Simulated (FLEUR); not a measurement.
# Magnetic state of LaCrAsO from several starts

Does LaCrAsO prefer parallel or opposed moments?

Program: FLEUR MaX-R8.1. Level of theory: PBE; all-electron FLAPW, Dirac cores, scalar-relativistic bands. Results are calculated unless marked as measured.

## 1. Set-up

It takes space group P4/nmm (No. 129, tetragonal). The conventional cell has a = 4.041 Å, b = 4.041 Å, c = 8.986 Å, α = 90.00°, β = 90.00°, γ = 90.00°. La has 4 O at 2.36 Å nearest. Cr has 4 As at 2.49 Å nearest. Nearest to As lie 4 Cr at 2.49 Å. Nearest to O lie 4 La at 2.36 Å. Farther neighbours and most contacts between anions are not listed.

Structure file:

```cif
data_structure
_symmetry_space_group_name_H-M 'P4/nmm:1'
_symmetry_Int_Tables_number 129
_cell_length_a 4.0412
_cell_length_b 4.0412
_cell_length_c 8.9863
_cell_angle_alpha 90.000
_cell_angle_beta 90.000
_cell_angle_gamma 90.000
_cell_volume 146.76
loop_
_atom_site_label
_atom_site_type_symbol
_atom_site_symmetry_multiplicity
_atom_site_Wyckoff_symbol
_atom_site_fract_x
_atom_site_fract_y
_atom_site_fract_z
_atom_site_occupancy
La1 La 2 c 0.50000 0.00000 0.13650 1
Cr1 Cr 2 b 0.00000 0.00000 0.50000 1
As1 As 2 c 0.50000 0.00000 0.66250 1
O1 O 2 a 0.00000 0.00000 0.00000 1
```

## 2. Start 1: ferro ++

The parallel start is the test of whether parallel moments hold.

inpgen writes inp.xml from crystal.txt; cutoffs, mixing, functional, smearing and local orbitals are then set in the file. The k list default-1 (kpts.xml, not shown) is a Γ-centred 8×8×4 mesh; where the ranks do not divide the number of points, some are split in two of half the weight.

inp.xml reads:

```
<?xml version="1.0" encoding="UTF-8" standalone="no"?>
<fleurInput fleurInputVersion="0.39">
   <comment>
      LaCrAsO
   </comment>
   <calculationSetup>
      <cutoffs Kmax="3.82" Gmax="11.5" GmaxXC="11.5" numbands="0"/>
      <scfLoop itmax="90" minDistance="0.00002" maxIterBroyd="15" imix="Anderson" alpha="0.05" precondParam="0.0" spinf="2.0" sdNocoIR="T"/>
      <coreElectrons ctail="T" frcor="F" kcrel="0" coretail_lmax="0"/>
      <xcFunctional name="pbe" relativisticCorrections="F"/>
      <magnetism jspins="2"/>
      <soc l_soc="F" theta="0.0" phi="0.0" spav="F"/>
      <expertModes spex="0" secvar="F"/>
      <geometryOptimization l_f="F" forcealpha="1.0" forcemix="BFGS" epsdisp="0.00001" epsforce="0.00001"/>
      <ldaU l_linMix="F" mixParam="0.05" spinf="1.0"/>
   </calculationSetup>
   <cell>
      <bzIntegration valenceElectrons="92.0" mode="hist" fermiSmearingEnergy="0.00367493">
         <kPointListSelection listName="default-1"/>
         <xi:include xmlns:xi="http://www.w3.org/2001/XInclude" href="kpts.xml"> </xi:include>
      </bzIntegration>
      <xi:include xmlns:xi="http://www.w3.org/2001/XInclude" href="sym.xml"> </xi:include>
      <bulkLattice scale="1.0">
         <bravaisMatrix>
            <row-1>    7.6367612147335198     0.0000000000000000     0.0000000000000000</row-1>
            <row-2>    0.0000000000000000     7.6367612147335198     0.0000000000000000</row-2>
            <row-3>    0.0000000000000000     0.0000000000000000    16.9816458734929796</row-3>
         </bravaisMatrix>
      </bulkLattice>
   </cell>
   <atomSpecies>
      <species name="Lanthanum (La)" element="La" atomicNumber="57">
         <mtSphere radius="2.78" gridPoints="919" logIncrement="0.014"/>
         <atomicCutoffs lmax="10" lnonsphr="8"/>
         <electronConfig flipSpins="F">
            <coreConfig>(1s1/2) (2s1/2) (2p1/2) (2p3/2) (3s1/2) (3p1/2) (3p3/2) (4s1/2) (3d3/2) (3d5/2) (4p1/2) (4p3/2) (4d3/2) (4d5/2)</coreConfig>
            <valenceConfig>(5s1/2) (5p1/2) (5p3/2) (6s1/2) (5d3/2) (5d5/2)</valenceConfig>
            <stateOccupation state="(5d3/2)" spinUp="0.200000" spinDown="0.200000"/>
            <stateOccupation state="(5d5/2)" spinUp="0.300000" spinDown="0.300000"/>
         </electronConfig>
         <energyParameters s="6" p="6" d="5" f="4"/>
         <lo type="SCLO" l="0" n="5" eDeriv="0"/>
         <lo type="SCLO" l="1" n="5" eDeriv="0"/>
      </species>
      <species name="Chromium (2.501" element="Cr" atomicNumber="24">
         <mtSphere radius="2.3" gridPoints="761" logIncrement="0.016"/>
         <atomicCutoffs lmax="8" lnonsphr="6"/>
         <electronConfig flipSpins="F">
            <coreConfig>(1s1/2) (2s1/2) (2p1/2) (2p3/2)</coreConfig>
            <valenceConfig>(3s1/2) (3p1/2) (3p3/2) (4s1/2) (3d3/2) (3d5/2)</valenceConfig>
            <stateOccupation state="(4s1/2)" spinUp="0.5" spinDown="0.5"/>
            <stateOccupation state="(3d3/2)" spinUp="1.0" spinDown="1.0"/>
            <stateOccupation state="(3d5/2)" spinUp="2.7505" spinDown="0.2495"/>
         </electronConfig>
         <energyParameters s="4" p="4" d="3" f="4"/>
         <lo type="SCLO" l="0" n="3" eDeriv="0"/>
         <lo type="SCLO" l="1" n="3" eDeriv="0"/>
      </species>
      <species name="Arsenic (As)" element="As" atomicNumber="33">
         <mtSphere radius="2.3" gridPoints="761" logIncrement="0.016"/>
         <atomicCutoffs lmax="8" lnonsphr="6"/>
         <electronConfig flipSpins="F">
            <coreConfig>(1s1/2) (2s1/2) (2p1/2) (2p3/2) (3s1/2) (3p1/2) (3p3/2)</coreConfig>
            <valenceConfig>(4s1/2) (3d3/2) (3d5/2) (4p1/2) (4p3/2)</valenceConfig>
            <stateOccupation state="(4p1/2)" spinUp="0.500000" spinDown="0.500000"/>
            <stateOccupation state="(4p3/2)" spinUp="1.000000" spinDown="1.000000"/>
         </electronConfig>
         <energyParameters s="4" p="4" d="3" f="4"/>
      </species>
      <species name="Oxygen (O)" element="O" atomicNumber="8">
         <mtSphere radius="1.57" gridPoints="519" logIncrement="0.02"/>
         <atomicCutoffs lmax="6" lnonsphr="4"/>
         <electronConfig flipSpins="F">
            <coreConfig>(1s1/2)</coreConfig>
            <valenceConfig>(2s1/2) (2p1/2) (2p3/2)</valenceConfig>
            <stateOccupation state="(2p1/2)" spinUp="0.666667" spinDown="0.666667"/>
            <stateOccupation state="(2p3/2)" spinUp="1.333333" spinDown="1.333333"/>
         </electronConfig>
         <energyParameters s="2" p="2" d="3" f="4"/>
      </species>
   </atomSpecies>
   <atomGroups>
      <atomGroup species="Lanthanum (La)">
         <relPos label="                   1">1.000/4.000 -1.000/4.000 .1365000000</relPos>
         <relPos label="                   2">-1.000/4.000 1.000/4.000 -.1365000000</relPos>
         <force calculate="T" relaxXYZ="TTT"/>
      </atomGroup>
      <atomGroup species="Chromium (2.501">
         <relPos label="                   3">-1.000/4.000 -1.000/4.000 1.000/2.000</relPos>
         <relPos label="                   4">1.000/4.000 1.000/4.000 1.000/2.000</relPos>
         <force calculate="T" relaxXYZ="TTT"/>
      </atomGroup>
      <atomGroup species="Arsenic (As)">
         <relPos label="                   5">1.000/4.000 -1.000/4.000 -.3375000000</relPos>
         <relPos label="                   6">-1.000/4.000 1.000/4.000 .3375000000</relPos>
         <force calculate="T" relaxXYZ="TTT"/>
      </atomGroup>
      <atomGroup species="Oxygen (O)">
         <relPos label="                   7">-1.000/4.000 -1.000/4.000 .0000000000</relPos>
         <relPos label="                   8">1.000/4.000 1.000/4.000 .0000000000</relPos>
         <force calculate="T" relaxXYZ="TTT"/>
      </atomGroup>
   </atomGroups>
   <output dos="F" band="F" slice="F">
      <bandDOS minEnergy="-.5*Htr" maxEnergy="0.5*Htr" sigma="0.015" storeEVData="T"/>
      <plotting iplot="0" polar="F">
         <plot TwoD="T" vec1="  1.0  0.0  0.0" vec2="  0.0  1.0  0.0" vec3="  0.0  0.0  1.0" zero="  0.0  0.0  0.0" file="plot"/>
      </plotting>
      <moessbauerParams electricFieldGradient="F" isomerShift="F" coreHyperfine="F" valenceHyperfine="F"/>
   </output>
</fleurInput>
```

crystal.txt reads:

```
LaCrAsO
&input film=F cartesian=F /
4.04120000000  0.00000000000  0.00000000000
0.00000000000  4.04120000000  0.00000000000
0.00000000000  0.00000000000  8.98630000000
1.8897261246
1.0 1.0 1.0

8
57 0.50000000000  0.00000000000  0.13650000000
57 0.00000000000  0.50000000000  0.86350000000
24 0.00000000000  0.00000000000  0.50000000000 : 2.501
24 0.50000000000  0.50000000000  0.50000000000 : 2.501
33 0.50000000000  0.00000000000  0.66250000000
33 0.00000000000  0.50000000000  0.33750000000
8 0.00000000000  0.00000000000  0.00000000000
8 0.50000000000  0.50000000000  0.00000000000

&kpt div1=8 div2=8 div3=4 gamma=T /
```

The run is started by

```sh
$ OMP_NUM_THREADS=1 inpgen -f crystal.txt > inpgen.log  # inp.xml is then edited as shown
$ OMP_NUM_THREADS=1 mpirun -n 4 fleur_MPI > fleur.log
```

The program printed:

```text
Welcome to FLEUR        (www.flapw.de)
      MaX-Release 8.1          (www.max-centre.eu)

 ========== k-point set info ==========
 Selected k-point list: default-1
 k-point list type: mesh
 0 x 0 x 0
 Number of k points: 48

 ------------Calculation Setup---------------------------
 Number of MPI-tasks      :            4
 Number of PE/node        :            4
 Number of OMP-threads    :            1
 k-points in parallel     :            4
 pe's per k-point         :            1
 No of k-point loops      :           12
 Eigenvalue solver        :       lapack
 Number of basis functions:         1012
 Approximate size of matrices (H+S) per k-point:         0.015 GB
 --------------------------------------------------------
 Iteration:     1   Distance:      30.44597310 me/bohr^3
 Iteration:     2   Distance:      14.02526744 me/bohr^3
 Iteration:     3   Distance:      11.05806567 me/bohr^3
 Iteration:     4   Distance:       5.49602168 me/bohr^3
 Iteration:     5   Distance:       5.11202771 me/bohr^3
 Iteration:     6   Distance:       4.11236135 me/bohr^3
 Iteration:     7   Distance:       2.31038859 me/bohr^3
 Iteration:     8   Distance:       1.43474559 me/bohr^3
 Iteration:     9   Distance:       0.69403818 me/bohr^3
 Iteration:    10   Distance:       0.80813018 me/bohr^3
[... 14 iterations left out ...]
 Iteration:    25   Distance:       0.00181917 me/bohr^3
 Iteration:    26   Distance:       0.00137964 me/bohr^3
 Iteration:    27   Distance:       0.00018743 me/bohr^3
 Iteration:    28   Distance:       0.00020505 me/bohr^3
 Iteration:    29   Distance:       0.00008858 me/bohr^3
 Iteration:    30   Distance:       0.00009288 me/bohr^3
 Iteration:    31   Distance:       0.00009532 me/bohr^3
 Iteration:    32   Distance:       0.00005732 me/bohr^3
 Iteration:    33   Distance:       0.00002943 me/bohr^3
 Iteration:    34   Distance:       0.00001431 me/bohr^3

 ********************************************************************
 Run finished successfully
 Stop message:
   all done
 ********************************************************************

--- out.xml (last complete iteration) ---
<iteration numberForCurrentRun="   34" overallNumber="   34">
         [... left out ...]
         <bandgap value="0.0000000000" units="eV"/>
         <sumValenceSingleParticleEnergies value="-42.1033631404" units="Htr"/>
         <FermiEnergy value="0.3600859245" units="Htr"/>
         <valenceDensity>
            <mtCharges spin="1">
               <mtCharge atomType="1" total="4.3394956" s="1.0217685" p="2.8411545" d="0.3284692" f="0.1293666"/>
               <mtCharge atomType="2" total="7.4014554" s="1.1287617" p="3.1210904" d="3.1416255" f="0.0081757"/>
               <mtCharge atomType="3" total="6.6177939" s="0.6729024" p="0.9248645" d="5.0070408" f="0.0103374"/>
               <mtCharge atomType="4" total="2.5433627" s="0.7840310" p="1.7549738" d="0.0037417" f="0.0005331"/>
            </mtCharges>
            <mtCharges spin="2">
               <mtCharge atomType="1" total="4.3462501" s="1.0229143" p="2.8444701" d="0.3335652" f="0.1266021"/>
               <mtCharge atomType="2" total="5.1326995" s="1.1094183" p="3.1023020" d="0.9116673" f="0.0076286"/>
               <mtCharge atomType="3" total="6.7219288" s="0.6757019" p="1.0426072" d="4.9986497" f="0.0040341"/>
               <mtCharge atomType="4" total="2.5437510" s="0.7840753" p="1.7553135" d="0.0037416" f="0.0005372"/>
            </mtCharges>
            <spinDependentCharge spin="1" total="48.3264815" interstitial="6.5222664" mtSpheres="41.8042151"/>
            <spinDependentCharge spin="2" total="43.6735185" interstitial="6.1842597" mtSpheres="37.4892588"/>
            <totalCharge value="92.0000000000"/>
         </valenceDensity>
         [... left out ...]
         <allElectronCharges>
            <spinDependentCharge spin="1" total="124.3264815" interstitial="6.5227674" mtSpheres="117.8037140"/>
            <spinDependentCharge spin="2" total="119.6735185" interstitial="6.1847630" mtSpheres="113.4887554"/>
            <totalCharge value="243.9999999640"/>
         </allElectronCharges>
         <magneticMomentsInMTSpheres units="muBohr">
            <globalMagMoment atomType="1" vec="0.00000   0.00000  -0.00675"/>
            <localMagMoment atomType="1" vec="0.00000   0.00000  -0.00675"/>
            <globalMagMoment atomType="2" vec="0.00000   0.00000   2.26876"/>
            <localMagMoment atomType="2" vec="0.00000   0.00000   2.26876"/>
            <globalMagMoment atomType="3" vec="0.00000   0.00000  -0.10413"/>
            <localMagMoment atomType="3" vec="0.00000   0.00000  -0.10413"/>
            <globalMagMoment atomType="4" vec="0.00000   0.00000  -0.00039"/>
            <localMagMoment atomType="4" vec="0.00000   0.00000  -0.00039"/>
         </magneticMomentsInMTSpheres>
         <moessbauerParams unitsHFF="kG" unitsIS="e/bohr^3" unitsEFG="Htr/bohr^2">
         </moessbauerParams>
         <totalEnergy value="   -23770.1234506260" units="Htr">
            <sumOfEigenvalues value="   -14371.6126488041">
               <coreElectrons value="-14329.5092856638"/>
               <valenceElectrons value="-42.1033631404"/>
            </sumOfEigenvalues>
            <densityCoulombPotentialIntegral value="-38560.0232400500"/>
            <densityEffectivePotentialIntegral value="-39460.4490194244"/>
            <chargeDenXCDenIntegral value="-691.0199750561"/>
            <FockExchangeEnergyValence value="0.0000000000"/>
            <FockExchangeEnergyCore value="0.0000000000"/>
            <atomTypeDependentContributions atomType="1">
               <electronNucleiInteractionDifferentMTs value="20646.6797191904"/>
               <MadelungTerm value="-62.7373553545"/>
            </atomTypeDependentContributions>
            <atomTypeDependentContributions atomType="2">
               <electronNucleiInteractionDifferentMTs value="2497.8496084523"/>
               <MadelungTerm value="-22.0758752602"/>
            </atomTypeDependentContributions>
            <atomTypeDependentContributions atomType="3">
               <electronNucleiInteractionDifferentMTs value="5442.3947284370"/>
               <MadelungTerm value="-33.0747219840"/>
            </atomTypeDependentContributions>
            <atomTypeDependentContributions atomType="4">
               <electronNucleiInteractionDifferentMTs value="175.9467890134"/>
               <MadelungTerm value="-7.1694284733"/>
            </atomTypeDependentContributions>
            <tkbTimesEntropy value="0.0043271820"/>
            <freeEnergy value="-23770.1277778080"/>
            <extrapolationTo0K value="-23770.1256142170"/>
         </totalEnergy>
         <densityConvergence units="me/bohr^3">
            <chargeDensity spin="1" distance="0.0000097044"/>
            <chargeDensity spin="2" distance="0.0000095620"/>
            <overallChargeDensity distance="0.0000129027"/>
            <spinDensity distance="0.0000143086"/>
         </densityConvergence>
      </iteration>
```

The job ended after 7.9 min (4 MPI ranks of Arm Neoverse V1, shared host; peak memory 0.51 GiB; 32 min of CPU time).

Spin moment in the muffin-tin sphere by atom:

| atom | spin moment in the muffin-tin sphere (μB) |
| --- | --- |
| La1 | -0.01 |
| La2 | -0.01 |
| Cr3 | 2.27 |
| Cr4 | 2.27 |
| As5 | -0.10 |
| As6 | -0.10 |
| O7 | 0.00 |
| O8 | 0.00 |

This step gave:

| Item | Value |
| --- | --- |
| free energy | -646818.1281 eV |
| program's band gap on this mesh (in a metal only a level spacing) | 0 eV |
| magnetization | 4.653 μB |
| final state | ferromagnetic, with opposed induced moments |

After 34 cycles the largest moment stands at 2.27 μB.

(Continued in part 2 of 3.)

[Logs and program files are shortened in this print: banners, set-up blocks, solver, clock and traceback lines can be left out without a mark of their own.]

[Logs are printed without paths, hosts, clocks, repeated set-up lines and the standing remarks that a program may print on its own settings, such as how far it seeks lower states.]

[Hosts, paths, dates, database ids (printed as entryN), source tags and the programs' standing remarks are cut or masked in the printed files.]

[Where a cell is said to come from a database of computed structures, the database is the Materials Project.]
